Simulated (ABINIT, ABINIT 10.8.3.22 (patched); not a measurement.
# Diamond (Fd-3m, 2 atoms a cell): making up for missing bands

Can a closure trick stand in for empty bands in GW on Diamond (Fd-3m, 2 atoms a cell)?

Method: PBE and many-body steps on it, plane waves, in ABINIT 10.8.3.22 (patched build).

**1. Set-up**

It takes space group Fd-3m (No. 227, cubic). Conventional cell: a = 3.567 Å, b = 3.567 Å, c = 3.567 Å, α = 90.00°, β = 90.00°, γ = 90.00°. Nearest to C lie 4 C at 1.54 Å.

As a file:

```cif
data_structure
_symmetry_space_group_name_H-M 'Fd-3m:1'
_symmetry_Int_Tables_number 227
_cell_length_a 3.5667
_cell_length_b 3.5667
_cell_length_c 3.5667
_cell_angle_alpha 90.000
_cell_angle_beta 90.000
_cell_angle_gamma 90.000
_cell_volume 45.37
loop_
_atom_site_label
_atom_site_type_symbol
_atom_site_symmetry_multiplicity
_atom_site_Wyckoff_symbol
_atom_site_fract_x
_atom_site_fract_y
_atom_site_fract_z
_atom_site_occupancy
C1 C 8 b 0.00000 0.00000 0.50000 1
```

The cell and positions come from the Crystallography Open Database and are kept as given unless a step says otherwise.

**2. Empty states on the mesh, 6×6×6 mesh, 41 bands**

This step: ABINIT 10.8.3.22 (patched build); DFT, PBE, plane waves, norm-conserving pseudopotentials.

The sums over transitions need many empty states on a uniform mesh; this step solves for them.

run.abi

```
acell 3*1.0 Angstrom
rprim 
  -0.000000000000 1.783370000000 1.783370000000
  1.783370000000 -0.000000000000 1.783370000000
  1.783370000000 1.783370000000 0.000000000000
ntypat 1
znucl 6
natom 2
typat 1 1
xred 
  -0.000000000000 0.000000000000 0.000000000000
  0.250000000000 0.250000000000 0.250000000000
pp_dirpath "pseudos"
pseudos "C.upf"
ecut 37
ngkpt 6 6 6
nshiftk 1
shiftk 0 0 0
kptopt 1
chksymbreak 0
iscf -2
irdden 1
istwfk *1
nband 41
nbdbuf 4
tolwfr 1e-09
nstep 60
prtvol 0
indata_prefix "in"
outdata_prefix "out"
tmpdata_prefix "tmp"
```

Command:

```
$ abinit run.abi > log
```

Numbers of over 12 decimals in the logs are rounded to 6 here.

The log of the run:

```text
.Version 10.8.3.22 of ABINIT. v10.8.2 released Aug 2026.

 Symmetries : space group Fd -3 m (#227); Bravais cF (face-center cubic)
[... echo of the input left out ...]
== DATASET  1 ==================================================================
-   mpi_nproc: 1, omp_nthreads: -1 (-1 if OMP is not activated)

--- !DatasetInfo
iteration_state: {dtset: 1, }
dimensions: {natom: 2, nkpt: 16, mband: 41, nsppol: 1, nspinor: 1, nspden: 1, mpw: 869, }
cutoff_energies: {ecut:  37.0, pawecutdg:  -1.0, }
[...]
3.11806    3.11806    3.28235    3.28235    3.28235    3.57617    4.04323    4.04323
   4.04323    4.24800    4.24800    4.24800    4.27152    4.27152    4.27203    4.27203
   4.40797
 prteigrs : prtvol=0 or 1, do not print more k-points.

== END DATASET(S) ==============================================================
================================================================================

 -outvars: echo values of variables after computation  --------
            nband          41
             nkpt          16
          spgroup         227
 [... the other variables as echoed above ...]

 Calculation completed.
```

Elapsed: 7.7 s, on 1 MPI rank of Arm Neoverse V2, shared host; peak memory 0.06 GiB.

This step gave:

| Quantity | Value |
| --- | --- |
| gap | 4.207 eV |
| k of the valence top | 0, 0, 0 |
| k of the conduction bottom | 0.3333, 0.3333, 0 |
| least direct gap | 5.626 eV |
| k points computed | 16 |
| lowest point of the top converged band, above the valence top | 97.1202 eV |

On this mesh the gap is 4.207 eV.

The density comes from a self-consistent run that is not shown.

**3. Screening, 6×6×6 mesh, 37 bands, screening to 152.4 eV**

The RPA dielectric matrix is built and inverted for each q.

This step: RPA screening on PBE, plane waves, norm-conserving pseudopotentials.

run.abi, as its differences from that of step 2:

```diff
@@ -20,10 +20,11 @@
 chksymbreak 0
-iscf -2
-irdden 1
 istwfk *1
-nband 41
-nbdbuf 4
-tolwfr 1e-09
-nstep 60
-prtvol 0
+occopt 1
+irdwfk 1
+optdriver 3
+nband 37
+ecuteps 5.6
+inclvkb 2
+awtr 1
+symchi 1
 indata_prefix "in"
```

Command:

```
$ abinit run.abi > log
```

The log of the run:

```text
.Version 10.8.3.22 of ABINIT. v10.8.2 released Aug 2026.

 Symmetries : space group Fd -3 m (#227); Bravais cF (face-center cubic)
[... echo of the input left out ...]
== DATASET  1 ==================================================================
-   mpi_nproc: 1, omp_nthreads: -1 (-1 if OMP is not activated)

--- !DatasetInfo
iteration_state: {dtset: 1, }
dimensions: {natom: 2, nkpt: 16, mband: 37, nsppol: 1, nspinor: 1, nspden: 1, mpw: 869, }
cutoff_energies: {ecut:  37.0, pawecutdg:  -1.0, }
electrons: {nelect:   8.00000000E+00, charge:   0.00000000E+00, occopt:   1.00000000E+00, tsmear:   1.00000000E-02, }

 SCREENING: Calculation of the susceptibility and dielectric matrices

 Based on a program developped by R.W. Godby, V. Olevano, G. Onida, and L. Reining.
 Incorporated in ABINIT by V. Olevano, G.-M. Rignanese, and M. Torrent.
.Using double precision arithmetic ; gwpc =  8

[... cell and pseudopotentials left out ...]
--------------------------------------------------------------------------------

 ==== K-mesh for the wavefunctions ====
 Number of points in the irreducible wedge :    16
[... list of points left out ...]
 Together with 48 symmetry operations and time-reversal symmetry
 yields   216 points in the full Brillouin Zone.

 ==== Q-mesh for the screening function ====
 Number of points in the irreducible wedge :    16
[... list of points left out ...]
 Together with 48 symmetry operations and time-reversal symmetry
 yields   216 points in the full Brillouin Zone.

 setmesh: FFT mesh size selected  =    20x   20x   20
          total number of points  =         8000

 vcoul_init : cutoff-mode = AUXILIARY_FUNCTION
 q-points for optical limit:   1
     1)      0.000010    0.000020    0.000030

- screening: taking advantage of time-reversal symmetry
- Maximum band index for partially occupied states nbvw = 4
- Remaining bands to be divided among processors   nbcw = 33
- Number of bands treated by each node ~33

 Number of electrons calculated from density =    8.0000; Expected =    8.0000
 average of density, n =  0.104505
 r_s =    1.3170
 omega_plasma =   31.1835 [eV]

 calculating chi0 at frequencies [eV] :
  1    0.000000E+00    0.000000E+00
  2    0.000000E+00    3.118352E+01

--------------------------------------------------------------------------------
  q-point number  1        q = ( 0.000000, 0.000000, 0.000000) [r.l.u.]
--------------------------------------------------------------------------------
[... chi0 elements left out ...]
 For q-point:  0.000010 0.000020 0.000030
  dielectric constant =   5.7512
  dielectric constant without local fields =   6.1844

  Average fulfillment of the sum rule on Im[epsilon] for q-point    1 :     75.84  [%]
[... wings left out ...]
  q-point number  2        q = ( 0.166667, 0.000000, 0.000000) [r.l.u.]
--------------------------------------------------------------------------------
[... chi0 elements left out ...]
  Average fulfillment of the sum rule on Im[epsilon] for q-point    2 :     93.29  [%]

 [... 14 further q-points ...]
```

It took 15 s on 1 MPI rank; peak memory 0.14 GiB.

Numbers from this step:

| Quantity | Value |
| --- | --- |
| ε∞ with local fields, on this mesh, along the program's q direction | 5.751 |
| the same without local fields | 6.184 |
| plasma frequency | 31.18 eV |
| plane waves in the screening matrix | 59 |

Local fields lower ε∞ by 7 %. On a Γ-centred mesh this coarse the value itself is usually too large, while a short band sum pulls it down.

**4. 37 bands**

The self-energy is evaluated for the states that the input lists, and the levels follow from it, in one-shot runs by the linearised quasiparticle equation.

This step: G0W0 on PBE, plane waves, norm-conserving pseudopotentials.

run.abi, as its differences from that of step 3:

```diff
@@ -23,8 +23,17 @@
 irdwfk 1
-optdriver 3
+optdriver 4
 nband 37
+gwcalctyp 0
+ecutsigx 37
+symsigma 1
+nkptgw 2
+kptgw 
+  0.0000000000 0.0000000000 0.0000000000
+  0.3333333333 0.3333333333 0.0000000000
+bdgw 
+  2 7
+  3 6
 ecuteps 5.6
-inclvkb 2
-awtr 1
-symchi 1
+irdscr 1
+ppmodel 1
 indata_prefix "in"
```

Command:

```
$ abinit run.abi > log
```

The log of the run:

```text
.Version 10.8.3.22 of ABINIT. v10.8.2 released Aug 2026.

 Symmetries : space group Fd -3 m (#227); Bravais cF (face-center cubic)
[... echo of the input left out ...]
== DATASET  1 ==================================================================
-   mpi_nproc: 1, omp_nthreads: -1 (-1 if OMP is not activated)

--- !DatasetInfo
iteration_state: {dtset: 1, }
dimensions: {natom: 2, nkpt: 16, mband: 37, nsppol: 1, nspinor: 1, nspden: 1, mpw: 869, }
cutoff_energies: {ecut:  37.0, pawecutdg:  -1.0, }
electrons: {nelect:   8.00000000E+00, charge:   0.00000000E+00, occopt:   1.00000000E+00, tsmear:   1.00000000E-02, }

 SIGMA: Calculation of the GW corrections

 Based on a program developped by R.W. Godby, V. Olevano, G. Onida, and L. Reining.
 Incorporated in ABINIT by V. Olevano, G.-M. Rignanese, and M. Torrent.
.Using double precision arithmetic ; gwpc =  8

[... cell and pseudopotentials left out ...]
--------------------------------------------------------------------------------

 ==== K-mesh for the wavefunctions ====
 Number of points in the irreducible wedge :    16
[... list of points left out ...]
 Together with 48 symmetry operations and time-reversal symmetry
 yields   216 points in the full Brillouin Zone.

 ==== Q-mesh for screening function ====
 Number of points in the irreducible wedge :    16
[... list of points left out ...]
 Together with 48 symmetry operations and time-reversal symmetry
 yields   216 points in the full Brillouin Zone.

 vcoul_init : cutoff-mode = AUXILIARY_FUNCTION
 q-points for optical limit:   1
     1)      0.000010    0.000020    0.000030
 setmesh: FFT mesh size selected  =    32x   32x   32
          total number of points  =        32768

 Number of electrons calculated from density =    8.0000; Expected =    8.0000
 average of density, n =  0.104505
 r_s =    1.3170
 omega_plasma =   31.1835 [eV]

 === KS Band Gaps ===
  >>>> For spin  1
   Minimum direct gap =   5.6255 [eV], located at k-point      :   0.0000  0.0000  0.0000
   Fundamental gap    =   4.2072 [eV], Top of valence bands at :   0.0000  0.0000  0.0000
                                       Bottom of conduction at :   0.3333  0.3333  0.0000
 SIGMA fundamental parameters:
 PLASMON POLE MODEL  1
 number of plane-waves for SigmaX                  869
 number of plane-waves for SigmaC and W             59
 number of plane-waves for wavefunctions           869
 number of bands                                    37
 number of independent spin polarizations            1
 number of spinorial components                      1
 number of k-points in IBZ                          16
 number of q-points in IBZ                          16
 number of symmetry operations                      48
 number of k-points in BZ                          216
 number of q-points in BZ                          216
 number of frequencies for dSigma/dE                 9
 frequency step for dSigma/dE [eV]                0.25
 number of omega for Sigma on real axis              0
 max omega for Sigma on real axis  [eV]           0.00
 zcut for avoiding poles [eV]                     0.10

 EPSILON^-1 parameters (SCR file):
 dimension of the eps^-1 matrix on file             59
 dimension of the eps^-1 matrix used                59
 number of plane-waves for wavefunctions           869
 number of bands                                    37
 number of q-points in IBZ                          16
 number of frequencies                               2
 number of real frequencies                          1
 number of imag frequencies                          1

 matrix elements of self-energy operator (all in [eV])

 Perturbative Calculation

--- !SelfEnergy_ee
iteration_state: {dtset: 1, }
kpoint     : [   0.000,    0.000,    0.000, ]
spin       : 1
KS_gap     :    5.626
QP_gap     :    7.367
Delta_QP_KS:    1.741
data: !SigmaeeData |
     Band     E0 <VxcDFT>   SigX SigC(E0)      Z dSigC/dE  Sig(E)    E-E0       E
        2  10.293 -16.964 -19.357   1.871   0.832  -0.202 -17.398  -0.435   9.858
        3  10.293 -16.964 -19.357   1.871   0.832  -0.202 -17.398  -0.435   9.858
        4  10.293 -16.964 -19.357   1.871   0.832  -0.202 -17.398  -0.435   9.858
        5  15.918 -15.643  -9.471  -4.604   0.833  -0.200 -14.336   1.307  17.225
        6  15.918 -15.643  -9.471  -4.604   0.833  -0.200 -14.336   1.307  17.225
        7  15.918 -15.643  -9.471  -4.604   0.833  -0.200 -14.336   1.307  17.225

--- !SelfEnergy_ee
iteration_state: {dtset: 1, }
kpoint     : [   0.333,    0.333,    0.000, ]
spin       : 1
KS_gap     :    9.531
QP_gap     :   11.180
Delta_QP_KS:    1.649
data: !SigmaeeData |
     Band     E0 <VxcDFT>   SigX SigC(E0)      Z dSigC/dE  Sig(E)    E-E0       E
        3   4.969 -16.011 -20.351   3.332   0.818  -0.222 -16.836  -0.825   4.144
        4   4.969 -16.011 -20.351   3.332   0.818  -0.222 -16.836  -0.825   4.144
        5  14.500 -14.283  -8.788  -4.516   0.842  -0.188 -13.458   0.824  15.324
        6  18.110 -13.231  -7.036  -5.264   0.842  -0.188 -12.447   0.783  18.893

== END DATASET(S) ==============================================================
================================================================================

 -outvars: echo values of variables after computation  --------
           etotal      0.0000000000E+00
            nband          37
             nkpt          16
          spgroup         227
 [... the other variables as echoed above ...]

 Calculation completed.
```

Wall time 3.4 s (1 MPI rank); peak memory 0.15 GiB.

This step gave:

```
G0W0 gap on the points computed              : 5.466 eV
starting gap on the mesh                     : 4.207 eV
k of the valence top                         : 0, 0, 0
k of the conduction bottom                   : 0.3333, 0.3333, 0
Z at the valence top                         : 0.832
Z at the conduction bottom                   : 0.842
least direct G0W0 gap on the computed points : 7.367 eV
```

The gap on the mesh goes from 4.21 eV to 5.47 eV, a correction of +1.26 eV.

**5. Screening, 6×6×6 mesh, 12 bands, screening to 152.4 eV**

This step: RPA screening on PBE, plane waves, norm-conserving pseudopotentials.

run.abi, as its differences from that of step 4:

```diff
@@ -23,17 +23,8 @@
 irdwfk 1
-optdriver 4
-nband 37
-gwcalctyp 0
-ecutsigx 37
-symsigma 1
-nkptgw 2
-kptgw 
-  0.0000000000 0.0000000000 0.0000000000
-  0.3333333333 0.3333333333 0.0000000000
-bdgw 
-  2 7
-  3 6
+optdriver 3
+nband 12
 ecuteps 5.6
-irdscr 1
-ppmodel 1
+inclvkb 2
+awtr 1
+symchi 1
 indata_prefix "in"
```

Command:

```
$ abinit run.abi > log
```

The log of the run:

```text
.Version 10.8.3.22 of ABINIT. v10.8.2 released Aug 2026.

 Symmetries : space group Fd -3 m (#227); Bravais cF (face-center cubic)
[... echo of the input left out ...]
== DATASET  1 ==================================================================
-   mpi_nproc: 1, omp_nthreads: -1 (-1 if OMP is not activated)

--- !DatasetInfo
iteration_state: {dtset: 1, }
dimensions: {natom: 2, nkpt: 16, mband: 12, nsppol: 1, nspinor: 1, nspden: 1, mpw: 869, }
cutoff_energies: {ecut:  37.0, pawecutdg:  -1.0, }
electrons: {nelect:   8.00000000E+00, charge:   0.00000000E+00, occopt:   1.00000000E+00, tsmear:   1.00000000E-02, }

 SCREENING: Calculation of the susceptibility and dielectric matrices

 Based on a program developped by R.W. Godby, V. Olevano, G. Onida, and L. Reining.
 Incorporated in ABINIT by V. Olevano, G.-M. Rignanese, and M. Torrent.
.Using double precision arithmetic ; gwpc =  8

[... cell and pseudopotentials left out ...]
--------------------------------------------------------------------------------

 ==== K-mesh for the wavefunctions ====
 Number of points in the irreducible wedge :    16
[... list of points left out ...]
 Together with 48 symmetry operations and time-reversal symmetry
 yields   216 points in the full Brillouin Zone.

 ==== Q-mesh for the screening function ====
 Number of points in the irreducible wedge :    16
[... list of points left out ...]
 Together with 48 symmetry operations and time-reversal symmetry
 yields   216 points in the full Brillouin Zone.

 setmesh: FFT mesh size selected  =    20x   20x   20
          total number of points  =         8000

 vcoul_init : cutoff-mode = AUXILIARY_FUNCTION
 q-points for optical limit:   1
     1)      0.000010    0.000020    0.000030

- screening: taking advantage of time-reversal symmetry
- Maximum band index for partially occupied states nbvw = 4
- Remaining bands to be divided among processors   nbcw = 8
- Number of bands treated by each node ~8

 Number of electrons calculated from density =    8.0000; Expected =    8.0000
 average of density, n =  0.104505
 r_s =    1.3170
 omega_plasma =   31.1835 [eV]

 calculating chi0 at frequencies [eV] :
  1    0.000000E+00    0.000000E+00
  2    0.000000E+00    3.118352E+01

--------------------------------------------------------------------------------
  q-point number  1        q = ( 0.000000, 0.000000, 0.000000) [r.l.u.]
--------------------------------------------------------------------------------
[... chi0 elements left out ...]
 For q-point:  0.000010 0.000020 0.000030
  dielectric constant =   5.7196
  dielectric constant without local fields =   6.1491

  Average fulfillment of the sum rule on Im[epsilon] for q-point    1 :     19.83  [%]
[... wings left out ...]
  q-point number  2        q = ( 0.166667, 0.000000, 0.000000) [r.l.u.]
--------------------------------------------------------------------------------
[... chi0 elements left out ...]
  Average fulfillment of the sum rule on Im[epsilon] for q-point    2 :     76.08  [%]

 [... 14 further q-points ...]
```

It took 4.4 s on 1 MPI rank; peak memory 0.09 GiB.

This step gave:

```
ε∞ with local fields, on this mesh, along the program's q direction : 5.720
the same without local fields                                       : 6.149
plasma frequency                                                    : 31.18 eV
plane waves in the screening matrix                                 : 59
```

(Continued in part 2 of 2.)

[Paths, hosts, dates, memory and timing lines, banners, echoed tables and standing remarks are left out of the program output.]

[Logs are printed without paths, hosts, clocks, repeated set-up lines and the standing remarks that a program may print on its own settings, such as how far it seeks lower states.]

[Runs of the session that timed out or met a known fault of the program may be left out.]

[Hosts, paths, dates, database ids (printed as entryN), source tags and the programs' standing remarks are cut or masked in the printed files.]

[G0W0 gaps are taken among the corrected bands and points alone; a level outside them can change the order at an edge.]

[Where the unnamed code stands beside ABINIT at settings called matched, ABINIT's density can come from a denser mesh and the files from another edition; pairs whose starting gaps differed by over 0.03 eV were left out, so agreement reads better than it is.]
